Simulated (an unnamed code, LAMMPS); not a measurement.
## Amorphous Hg33S25Se8 (66 atoms): cost and accuracy of settings

One fixed geometry of amorphous Hg33S25Se8 (66 atoms) is solved on a ladder of settings. A setting counts as converged where the r.m.s. difference of forces stays under 1 % of the r.m.s. force.

Main program and level: unnamed code; Kohn-Sham DFT, PBE, PAW (set soft_2, large core), plane waves.

## 1. The structure

The cell holds 66 atoms: 33 Hg, 25 S and 8 Se. Its edges and angles: a = 12.034 Å, b = 12.034 Å, c = 12.034 Å, α = 90.0°, β = 90.0°, γ = 90.0°. 66 atoms (33 Hg, 25 S, 8 Se) placed at random at 7.67 g/cm³, melted at 2500 K for 10 ps at fixed volume with the Stillinger-Weber II-VI potential (Zhou et al., Phys. Rev. B 88, 085309 (2013)). Quenched from 2500 K to 500 K at 10 K/ps and fixed volume, held 5 ps, then minimised at fixed cell.

What the set-up can't give: The quench rate of 10 K/ps is many orders above laboratory rates, so the cell is likely richer in defects and strain than a real sample. The network of bonds at the start is that of the classical potential that made the cell, and needn't be the one that DFT or experiment would give. Only the Γ point is sampled in the main run, in a cell whose shortest periodic width is 12 Å. No spin–orbit coupling is included, so levels derived from the heavy atoms are approximate.

## 2. How the cell was made

A classical potential supplies the starting structure, since it reaches far longer times than DFT.

This step: classical MD, Stillinger-Weber II-VI potential (Zhou et al., Phys. Rev. B 88, 085309 (2013)) (LAMMPS 22 Jul 2025 - Update 4).

in.lmp

```
# melt-quench of Hg33S25Se8
units metal
atom_style atomic
boundary p p p
region box block 0 12.0340 0 12.0340 0 12.0340
create_box 3 box
mass 1 200.5920   # Hg
mass 2 32.0600   # S
mass 3 78.9710   # Se
create_atoms 1 random 33 699039 NULL overlap 2.14 maxtry 2000
create_atoms 2 random 25 699046 NULL overlap 2.14 maxtry 2000
create_atoms 3 random 8 699053 NULL overlap 2.14 maxtry 2000
pair_style sw
pair_coeff * * CdTeZnSeHgS0.sw Hg S Se
neigh_modify delay 0 every 1 check yes
thermo_style custom step time temp pe press density
thermo_modify norm yes
timestep 0.001
thermo 100
min_style cg
minimize 1e-4 1e-4 200 2000
reset_timestep 0
velocity all create 2500 699040 mom yes dist gaussian
fix lim all nve/limit 0.05
fix lan all langevin 2500 2500 0.1 699041 zero yes
thermo 500
run 1000 post no
unfix lim
unfix lan
thermo 1666
fix md all nvt temp 2500 2500 0.1
run 10000 post no
unfix md
thermo 20000
fix md all nvt temp 2500 500 0.1
run 200000 post no
unfix md
thermo 2500
fix md all nvt temp 500 500 0.1
run 5000 post no
unfix md
thermo 100
min_style cg
minimize 0 1e-3 2000 20000
write_dump all custom glass.dump id type xs ys zs modify sort id
```

Run with:

```sh
$ lmp -in in.lmp -log none -nocite
```

Numbers of over 12 decimals in the logs are rounded to 6 here.

Output:

```text
LAMMPS (22 Jul 2025 - Update 4)
Created orthogonal box = (0 0 0) to (12.034 12.034 12.034)
Created 33 atoms
Created 25 atoms
Created 8 atoms
   Step          Time           Temp          PotEng         Press         Density
         0   0              0              0.54188634     415905.29      7.6730171
        54   0.054          0             -1.5691311     -3929.1341      7.6730171
Minimization stats:
  Stopping criterion = energy tolerance
  Energy initial, next-to-last, final =
     0.541886335498442  -1.56900066676213  -1.56913110925386
  Force two-norm initial, final = 83.857476 0.36037248
  Iterations, force evaluations = 54 82
   Step          Time           Temp          PotEng         Press         Density
         0   0              2500          -1.5691311      8944.6757      7.6730171
       500   0.5            2286.926      -1.2787307      30445.269      7.6730171
      1000   1              2747.615      -1.3215743      40809.986      7.6730171
   Step          Time           Temp          PotEng         Press         Density
      1000   1              2747.615      -1.3215743      40809.986      7.6730171
      1666   1.666          2284.9981     -1.3152346      17091.454      7.6730171
      3332   3.332          2607.6376     -1.3416782      26284.776      7.6730171
      4998   4.998          2510.1659     -1.2990866      41483.202      7.6730171
      6664   6.664          2525.6277     -1.2946287      47431.965      7.6730171
      8330   8.33           2383.6625     -1.3144788      27091.829      7.6730171
      9996   9.996          2269.1103     -1.2586118      37805.247      7.6730171
[... 1 line left out ...]
   Step          Time           Temp          PotEng         Press         Density
[... 12 lines left out ...]
   Step          Time           Temp          PotEng         Press         Density
[... 2 lines left out ...]
    215000   215            462.87677     -1.6642493     -1228.413       7.6730171
    216000   216            400.77096     -1.6696782     -3845.7837      7.6730171
   Step          Time           Temp          PotEng         Press         Density
    216000   216            400.77096     -1.6696782     -3845.7838      7.6730171
    216074   216.074        400.77096     -1.7277076     -4614.5294      7.6730171
Minimization stats:
  Stopping criterion = force tolerance
  Energy initial, next-to-last, final =
     -1.66967816144016  -1.72770764037098  -1.72770764170995
  Force two-norm initial, final = 8.0966242 0.00098922779
  Iterations, force evaluations = 74 147
```

## 3. Plane-wave single point

This run is the reference for what follows, at a cutoff of 420 eV.

input.yaml

```yaml
crystal:
  lattice:
    - [12.034, 0.0, 0.0]
    - [0.0, 12.034, 0.0]
    - [0.0, 0.0, 12.034]
  atoms:
    - { symbol: Hg, position: [0.73616, 0.69763, 0.62055] }
    - { symbol: Hg, position: [0.80887, 0.01962, 0.53127] }
    - { symbol: Hg, position: [0.21322, 0.19087, 0.08872] }
    - { symbol: Hg, position: [0.37004, 0.72951, 0.77101] }
    - { symbol: Hg, position: [0.50591, 0.69654, 0.44042] }
    - { symbol: Hg, position: [0.16842, 0.43532, 0.35654] }
    - { symbol: Hg, position: [0.29914, 0.5353, 0.10715] }
    - { symbol: Hg, position: [0.82069, 0.22606, 0.36067] }
    - { symbol: Hg, position: [0.55464, 0.98703, 0.33209] }
    - { symbol: Hg, position: [0.79831, 0.77993, 0.05466] }
    - { symbol: Hg, position: [0.40693, 0.29902, 0.35869] }
    - { symbol: Hg, position: [0.77166, 0.80876, 0.33215] }
    - { symbol: Hg, position: [0.93766, 0.30871, 0.70803] }
    - { symbol: Hg, position: [0.17156, 0.71028, 0.51317] }
    - { symbol: Hg, position: [0.95015, 0.53471, 0.09401] }
    - { symbol: Hg, position: [0.27752, 0.99566, 0.28413] }
    - { symbol: Hg, position: [0.84902, 0.50681, 0.43452] }
    - { symbol: Hg, position: [0.12509, 0.8746, 0.97921] }
    - { symbol: Hg, position: [0.60392, 0.20825, 0.5649] }
    - { symbol: Hg, position: [0.69838, 0.23684, 0.84466] }
    - { symbol: Hg, position: [0.58553, 0.25386, 0.12569] }
    - { symbol: Hg, position: [0.92475, 0.1742, 0.04141] }
    - { symbol: Hg, position: [0.02582, 0.92833, 0.28453] }
    - { symbol: Hg, position: [0.61737, 0.59089, 0.91974] }
    - { symbol: Hg, position: [0.41792, 0.05915, 0.89832] }
    - { symbol: Hg, position: [0.44688, 0.83182, 0.08682] }
    - { symbol: Hg, position: [0.24639, 0.44436, 0.6741] }
    - { symbol: Hg, position: [0.07862, 0.1965, 0.4692] }
    - { symbol: Hg, position: [0.69352, 0.94483, 0.81849] }
    - { symbol: Hg, position: [0.02672, 0.04486, 0.79687] }
    - { symbol: Hg, position: [0.39592, 0.35223, 0.90603] }
    - { symbol: Hg, position: [0.95988, 0.64305, 0.78975] }
    - { symbol: Hg, position: [0.3025, 0.03135, 0.62537] }
    - { symbol: S, position: [0.77454, 0.33104, 0.02444] }
    - { symbol: S, position: [0.7619, 0.73539, 0.83837] }
    - { symbol: S, position: [0.60236, 0.19323, 0.33745] }
    - { symbol: S, position: [0.8314, 0.09757, 0.72745] }
    - { symbol: S, position: [0.07387, 0.40532, 0.55855] }
    - { symbol: S, position: [0.12749, 0.91096, 0.64977] }
    - { symbol: S, position: [0.21679, 0.49089, 0.88759] }
    - { symbol: S, position: [0.61476, 0.51779, 0.588] }
    - { symbol: S, position: [0.37472, 0.32963, 0.13168] }
    - { symbol: S, position: [0.28939, 0.98567, 0.05441] }
    - { symbol: S, position: [0.96159, 0.63676, 0.57133] }
    - { symbol: S, position: [0.10127, 0.22727, 0.90191] }
    - { symbol: S, position: [0.4251, 0.33667, 0.58675] }
    - { symbol: S, position: [0.73423, 0.57067, 0.10169] }
    - { symbol: S, position: [0.42283, 0.6587, 0.96719] }
    - { symbol: S, position: [0.15795, 0.73703, 0.82333] }
    - { symbol: S, position: [0.78495, 0.33188, 0.5534] }
    - { symbol: S, position: [0.31082, 0.20048, 0.77019] }
    - { symbol: S, position: [0.68769, 0.61115, 0.33916] }
    - { symbol: S, position: [0.28189, 0.14023, 0.44193] }
    - { symbol: S, position: [0.57835, 0.41113, 0.81197] }
    - { symbol: S, position: [0.35898, 0.61532, 0.59098] }
    - { symbol: S, position: [0.95317, 0.87128, 0.47614] }
    - { symbol: S, position: [0.60992, 0.08385, 0.98418] }
    - { symbol: S, position: [0.9675, 0.44748, 0.8884] }
    - { symbol: Se, position: [0.47452, 0.91798, 0.72868] }
    - { symbol: Se, position: [0.6449, 0.92394, 0.13257] }
    - { symbol: Se, position: [0.96628, 0.40679, 0.27308] }
    - { symbol: Se, position: [0.17935, 0.64324, 0.28438] }
    - { symbol: Se, position: [0.01142, 0.76525, 0.13028] }
    - { symbol: Se, position: [0.04061, 0.1506, 0.23748] }
    - { symbol: Se, position: [0.37953, 0.79679, 0.29194] }
    - { symbol: Se, position: [0.62808, 0.88044, 0.52454] }
kpoints:
  mp_grid: { grid: [1, 1, 1] }
hamiltonian:
  xc: pbe
  pseudopotentials: { kind: paw, core: large }
scf:
  occupations: { method: fermi_dirac, width: 0.025 }
output:
  forces: true
  stress: true
  populations: true
  dos:
    method: { smearing: { sigma: 0.08 } }
    de: 0.1
    projected: { site_lists: { Hg: [Hg], S: [S], Se: [Se] } }
  eigenvalues: true
  write_density: true
  write_potential: true
  volumetric_format: npy
```

Run with:

```sh
$ dft run input.yaml --threads 4 --pin off --max-ram 8192MiB --backend cpu --events-out ev --progress --plain --runs-dir out
```

Output:

```text
Engine: dft, aarch64-unknown-linux-gnu
Pseudopotentials: kind: paw
Pseudopotential: Hg, paw, valence charge 12, recommended cutoff 420 eV (normal), Hg.paw#standard-large-core
Pseudopotential: S, paw, valence charge 6, recommended cutoff 420 eV (normal), S.paw
Pseudopotential: Se, paw, valence charge 6, recommended cutoff 420 eV (normal), Se.paw#standard-large-core
[... 5 lines on functional and potentials left out ...]
Crystal: 66 atoms, lattice volume = 1742.730 Å³
Basis set: ecut = 420 eV, 34049 PW (Γ), exchange–correlation on 162×162×162 points (8 copies of the dense FFT grid, shifted against one another)
Bands: 363, of which v1, the nominal top of the filled ones, is band 297 counted from 1 (296 counted from 0)
Symmetry: 1 space group operations
Space group: P1 (ITA 1), of the structure as read, at distance tolerance 1.2e-4 Å
k-points: 1
[... 7 lines on functional and potentials left out ...]
Initial density: superposition of atomic densities (chi_scale 0.1, normalization cell, long waves kept (reshape's long-wave potential 0.37 eV rms))
Initial wavefunctions: pseudopotential atomic-orbital guess
Functional: x = pbe(κ = 0.804, μ = 0.219515), c = pbe(β = 0.066725)
SCF iter   1: F=—  HF=-406459.460218 eV  |F-HF|=—  |Δ(HF+E_count)|=         —  Δρ=2.06e-2  dr2=1.45e1  ethr=3.10e-3  ⟨swp⟩=8.0  Hψ=1713  notcnv=0
preconditioner: auto → LDOS  [insulator: Δε(μ)=0.130 eV  Ē_g=8.754 eV  σ=0.025 eV  W_gap=0.86  n_scr=364 (ndim 8)  ℏωp=21.7 eV  f_vac=0.044  D(μ)=12.05/eV (n_scr^D=32)  ε∞_Penn≈7.1  β→1.0]
SCF iter   2: F=—  HF=-406458.308797 eV  |F-HF|=—  |Δ(HF+E_count)|=    1.15e0  Δρ=1.26e-2  dr2=1.01e1  ethr=2.43e-3  ⟨swp⟩=4.0  Hψ=782  notcnv=0  defer=47
SCF iter   3: F=—  HF=-406456.856802 eV  |F-HF|=—  |Δ(HF+E_count)|=    1.45e0  Δρ=3.30e-3  dr2=5.87e-1  ethr=1.69e-3  ⟨swp⟩=3.0  Hψ=788  notcnv=0  defer=47
SCF iter   4: F=—  HF=-406456.755792 eV  |F-HF|=—  |Δ(HF+E_count)|=   1.01e-1  Δρ=1.11e-3  dr2=4.38e-2  ethr=9.88e-5  ⟨swp⟩=4.0  Hψ=798  notcnv=0  defer=47
SCF iter   5: F=—  HF=-406456.748853 eV  |F-HF|=—  |Δ(HF+E_count)|=   6.94e-3  Δρ=3.81e-4  dr2=5.72e-3  ethr=7.37e-6  ⟨swp⟩=2.0  Hψ=579  notcnv=0  defer=47
SCF iter   6: F=—  HF=-406456.748553 eV  |F-HF|=—  |Δ(HF+E_count)|=   2.99e-4  Δρ=2.01e-4  dr2=1.65e-3  ethr=9.63e-7  ⟨swp⟩=4.0  Hψ=773  notcnv=0  defer=47
SCF iter   7: F=—  HF=-406456.748384 eV  |F-HF|=—  |Δ(HF+E_count)|=   1.70e-4  Δρ=1.12e-4  dr2=5.06e-4  ethr=2.79e-7  ⟨swp⟩=2.0  Hψ=573  notcnv=0  defer=47
SCF iter   8: F=—  HF=-406456.748346 eV  |F-HF|=—  |Δ(HF+E_count)|=   3.74e-5  Δρ=5.56e-5  dr2=1.22e-4  ethr=8.52e-8  ⟨swp⟩=3.0  Hψ=643  notcnv=0  defer=47
SCF iter   9: F=—  HF=-406456.748337 eV  |F-HF|=—  |Δ(HF+E_count)|=   9.45e-6  Δρ=2.55e-5  dr2=2.52e-5  ethr=2.05e-8  ⟨swp⟩=3.0  Hψ=700  notcnv=0  defer=47
SCF iter  10: F=—  HF=-406456.750714 eV  |F-HF|=—  |Δ(HF+E_count)|=   2.38e-3  Δρ=1.13e-5  dr2=5.32e-6  ethr=4.24e-9  ⟨swp⟩=2.0  Hψ=619  notcnv=0  defer=47
SCF iter  11: F=—  HF=-406456.750714 eV  |F-HF|=—  |Δ(HF+E_count)|=   4.51e-7  Δρ=5.43e-6  dr2=1.18e-6  ethr=8.96e-10  ⟨swp⟩=3.0  Hψ=700  notcnv=0  defer=47
SCF iter  12: F=—  HF=-406456.750714 eV  |F-HF|=—  |Δ(HF+E_count)|=   1.30e-7  Δρ=2.44e-6  dr2=2.47e-7  ethr=1.98e-10  ⟨swp⟩=2.0  Hψ=538  notcnv=0  defer=47
SCF iter  13: F=-406456.750713 eV  HF=-406456.750714 eV  |F-HF|=4.02e-8  |Δ(HF+E_count)|=   2.70e-8  Δρ=1.17e-6  dr2=5.18e-8  ethr=1.68e-11  ⟨swp⟩=20.0  Hψ=3417  notcnv=0
SCF 1 converged in 13 iterations: F = -406456.750713 eV  dr2 = 5.18e-8
  greatest PAW one-centre occupation: 0.942 electrons in one spin orbital (limit 2), on the Hg atom at site 12 (counted from 0), in its partial waves of l = 2
SCF converged after 13 iterations
Free energy (F): -406456.750713 eV
Harris-Foulkes:  -406456.750714 eV  (|F-HF|=4.02e-8)
Internal energy: -406456.706177 eV  (E = F + TS)
E sigma→0 (E₀):  -406456.728445 eV
Entropy (-TS):   -0.044536 eV (-0.675 meV/atom)
Fermi energy:    6.803777 eV
--- Per-component energies (eV) ---
  E_band       = 429.031323
  E_kinetic    = 15029.466098
  E_local      = -33304.854085  (includes V_loc(G=0)·N_el)
  E_nonlocal   = 8720.474769
  E_hartree    = 11574.947527
  E_xc         = -13607.048721
  E_vxc        = -7523.887351  (∫ρ·V_xc dr)
  E_paw        = -357498.382374  (= ΣΔE_a)
  E_vpaw       = -5642.052800  (= ΣTr[D̂ρ^β])
  E_aug_tail   = -0.009901  (compensation charges beyond the density's cutoff)
  E_ewald      = -37371.299490
  E_smearing   = -0.044536  (= −TS)
  E_closure    = 0.000000  (closes the sum)
  Σ components = -406456.750713   (vs F -406456.750713, Δ=0.00e0)
--- Forces (eV/Å), atoms counted from 1 ---
  atom   1  Hg    -0.12856900    -0.47607347    -0.19607249
  atom   2  Hg     0.40973324     0.06522794    -0.35036703
  atom   3  Hg    -0.18287221     0.22275456    -0.16634516
  atom   4  Hg     0.07163127    -0.03464970    -0.10976714
  atom   5  Hg     0.24091435    -0.64878766     0.40469519
  atom   6  Hg     0.42260742     0.07598716     0.27760127
  atom   7  Hg    -0.32859282     0.45823545     0.03776649
  atom   8  Hg     0.62386788    -0.11990280     0.15191672
  atom   9  Hg    -0.45652779    -0.51592377     0.08044981
  atom  10  Hg     0.04082477    -0.06922979     0.29097772
  atom  11  Hg    -0.25030711     0.76180927     0.51211063
  atom  12  Hg     0.11566854     0.03342358     0.28613620
  atom  13  Hg     0.05232831     0.57294536     0.24064723
  atom  14  Hg    -0.03412703    -0.24006076     0.30743437
[...]
atom  65  Se    -0.17827308     0.71047971     0.54698497
  atom  66  Se     0.16698233    -0.06686316    -0.26818821
  max |Σ_I F_I| component: 5.34e-6 eV/Å
--- Stress (GPa, compression-positive) ---
        0.514101       0.108714       0.250883
        0.108714       0.616476      -0.144905
        0.250883      -0.144905       0.380308
  P = ⅓ Tr σ = 0.5036 GPa (5.036 kbar)
--- Band table (eV) ---
  k-point 0: bands = ["-6.9869", "-6.7479", "-6.6794", "-6.6312", [... 347 levels ...], "11.4597", "11.4845", "11.5358", "11.6443", "11.6541", "11.7041", "11.7598", "11.7829", "11.8352", "11.8690", "11.9236", "11.9843"]
--- Löwdin populations: 66 sites ---
  site symbol       q [e]
     0     Hg     11.0898
     1     Hg     11.1349
     2     Hg     10.9996
[...]
65     Se      6.8445
  spilling = 0.010473 (of n_electrons = 594.000000)
```

Wall time 39 s (4 threads of Arm Neoverse V1, shared host); peak memory 2.1 GiB.

Reading the cycles: dr2 is the Hartree energy of the density residual (eV), the measure of convergence; HF is the Harris–Foulkes estimate of the energy, which meets the free energy F at convergence.

The program notes that potentials were chosen by core size.

Numbers from this run:

| Property | Result |
| --- | --- |
| free energy | -406456.7507 eV |
| free energy per atom | -6158.4356 eV/atom |
| SCF cycles | 13 |
| pressure | 0.5036 GPa |
| r.m.s. force component | 0.3627 eV/Å |
| longest force | 1.22 eV/Å |
| Fermi energy | 6.804 eV |
| levels partly filled by over 2 per cent | 3 |
| spilling of the projection | 0.01047 |

The r.m.s. force component of 0.36 eV/Å and the pressure of 0.50 GPa set the scale for the differences below.

(Continued in part 2 of 3.)

[Logs are printed without paths, hosts, clocks, repeated set-up lines and the standing remarks that a program may print on its own settings, such as how far it seeks lower states.]

[Hosts, paths, dates, database ids (printed as entryN), source tags and the programs' standing remarks are cut or masked in the printed files.]
